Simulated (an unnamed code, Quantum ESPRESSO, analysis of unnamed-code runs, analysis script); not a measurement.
Entries from a set of simulations; values are calculated unless marked as measured.

**H_i in SnO2 (P4_2/mnm): levels and formation energies (Quantum ESPRESSO)**

The cell holds 73 atoms: 24 Sn, 48 O and 1 H. Cell: a = 9.545 Å, b = 9.545 Å, c = 9.642 Å, α = 90.0°, β = 90.0°, γ = 90.0°. It derives from SnO2 (space group P4_2/mnm). Nearest the centre at fractional (0.326, 0.674, 0.500): O28 at 1.00 Å, Sn25 at 1.20 Å, H73 at 1.53 Å, O30 at 2.30 Å, O36 at 2.31 Å, O29 at 2.31 Å, O35 at 2.31 Å, Sn62 at 2.93 Å.

- method: Quantum ESPRESSO plane-wave DFT, PBEsol, GBRV 1.5 PBEsol potentials; relaxation of all atoms of a defect supercell (and 2 further levels or steps)
- program: Quantum ESPRESSO 7.5 and analysis script
- settings of one run: k points one point (1/4, 1/4, 1/4), cutoff 544.228 eV, 317 bands, valence H: 1.0, Sn: 14.0, O: 6.0 e, potential kinds H: us, Sn: us, O: us, pp set GBRV 1.5 PBEsol, ecut scale 0.9, cell from relaxed with Quantum ESPRESSO at this level in an earlier run
- cost: 3 runs, 29 min in all on 4 MPI ranks of AMD EPYC 9R45, shared host (the runs of this entry)
- notes: The program’s warnings: the system is metallic, specify occupations. Of the steps between neighbouring charges, (+1/0) (1.88 eV) and (0/−1) (2.10 eV) lie outside the gap. Where such a step puts a carrier into a host band, it costs more at these k-points than at the band edge (no band-filling term is applied), and its value means little; where the carrier stays bound, the too small gap or a large relaxation puts the step outside. Keep in mind: one k-point off the zone centre stands for the whole zone; the host was not tested for a distortion of lower energy; PBEsol makes the gap too small and tends to spread out bound carriers; spin–orbit coupling, which can matter with heavy atoms, is left out.
- gap of the host: 0.90 eV
- formation energy at charge plus 1, Fermi level at the valence top, the exchanged atoms from their elements: -1.70 eV

With Quantum ESPRESSO, H_i has no stable level inside the gap between charges −1 and +1 (the lowest state changes at (+1/0) 1.88 and (0/−1) 2.10 eV), in a gap of 0.90 eV. The largest correction, 0.164 eV at charge +1, is 0.174 eV from the point charge and -0.010 eV from the shift.

[Hosts, paths, dates, database ids (printed as entryN), source tags and the programs' standing remarks are cut or masked in the printed files.]
